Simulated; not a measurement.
Related calculations, starting from AlIn2N3 (Cmc2_1).

The structure is orthorhombic, space group Cmc2_1 (No. 36). Conventional cell: a = 10.296 Å, b = 5.926 Å, c = 5.500 Å, α = 90.00°, β = 90.00°, γ = 90.00°. Nearest to Al lie 4 N at 1.90 to 1.92 Å. In has 4 N at 2.18 to 2.20 Å nearest. N has 1 Al at 1.90 Å and 3 In at 2.18 to 2.20 Å nearest. Nearest to N lie 2 Al at 1.91 to 1.92 Å and 2 In at 2.19 Å. Farther neighbours and most contacts between anions are not listed.

```yaml
crystal:
  lattice:
    - [5.14810, -2.96287, 0.00000]
    - [5.14810, 2.96287, 0.00000]
    - [0.00000, 0.00000, 5.50004]
  atoms:
    - { symbol: Al, position: [0.34124, 0.65876, 0.98922] }
    - { symbol: Al, position: [0.65876, 0.34124, 0.48922] }
    - { symbol: In, position: [0.98830, 0.33541, 0.98712] }
    - { symbol: In, position: [0.66459, 0.01171, 0.98712] }
    - { symbol: In, position: [0.01171, 0.66459, 0.48712] }
    - { symbol: In, position: [0.33541, 0.98830, 0.48712] }
    - { symbol: N, position: [0.96886, 0.33296, 0.38564] }
    - { symbol: N, position: [0.66704, 0.03114, 0.38564] }
    - { symbol: N, position: [0.03114, 0.66704, 0.88564] }
    - { symbol: N, position: [0.33296, 0.96886, 0.88564] }
    - { symbol: N, position: [0.36864, 0.63136, 0.33727] }
    - { symbol: N, position: [0.63136, 0.36864, 0.83727] }
```

The cell and positions are those that the Materials Project relaxed with its own functionals (PBE, PBE+U or r2SCAN), kept fixed.

Gaps on one mesh (3×3×2 mesh, 699 empty bands, screening to 150 eV, PAW set soft_1 files) as the start is changed. Program: an electronic-structure code.

```
                                  run  exact-exchange fraction  start gap (eV)  G0W0 gap (eV)
                                  PBE                        0           0.879          1.477
 PBE with 5 % screened exact exchange                     0.05           1.073          1.628
PBE with 35 % screened exact exchange                     0.35           2.375          2.392
PBE with 40 % screened exact exchange                      0.4           2.611          2.502
PBE with 60 % screened exact exchange                      0.6           3.603          2.914
```

Q: Fit the last column against the exact-exchange fraction by a straight line and predict the withheld run, PBE with 20 % screened exact exchange (exact-exchange fraction = 0.2). How good is the prediction?

Least squares: the means are x = 0.28 and y = 2.183 eV; Σ(x − x̄)(y − ȳ) = 0.612 and Σ(x − x̄)² = 0.253, so the slope is 2.419.

G0W0: 1.506 +2.4189 x eV, with an r.m.s. residual of 0.032 eV. It predicts 1.989 eV; the run gave 2.039 eV, a miss of +0.050 eV, 3 % of the range of the series. The prediction is good.

The start's gap rises by 4.50 eV per unit and the G0W0 gap by 2.42 eV, 54 % of it: G0W0 removes part of the dependence on its start, not all.

Limits: not at the basis limit; no spin-orbit coupling; coarse k mesh.

Wall times in the study that this comes from, which may hold more runs than are used here (G0W0, AlIn2N3, 12 atoms, k-mesh 3×3×2, cutoff 420 eV, 699 empty bands, screening cutoff 150 eV, contour deformation), all on 1 × NVIDIA H100 80GB HBM3 (shared by up to 6 runs) with 2 threads of AMD EPYC 7R13 (Zen 3), shared host:

| level | runs | wall time |
| --- | --- | --- |
| PBE | 1 | 29 s |
| PBE-type hybrid | 5 | 80 s to 2.1 min each |

[Paths, hosts, dates, memory and timing lines, banners, echoed tables and standing remarks are left out of the program output.]

[Logs are printed without paths, hosts, clocks, repeated set-up lines and the standing remarks that a program may print on its own settings, such as how far it seeks lower states.]

[Runs of the session that timed out or met a known fault of the program may be left out.]

[Cells called generated may have been cut or substituted from an entry of the Crystallography Open Database or the Materials Project.]

[Hosts, paths, dates, database ids (printed as entryN), source tags and the programs' standing remarks are cut or masked in the printed files.]
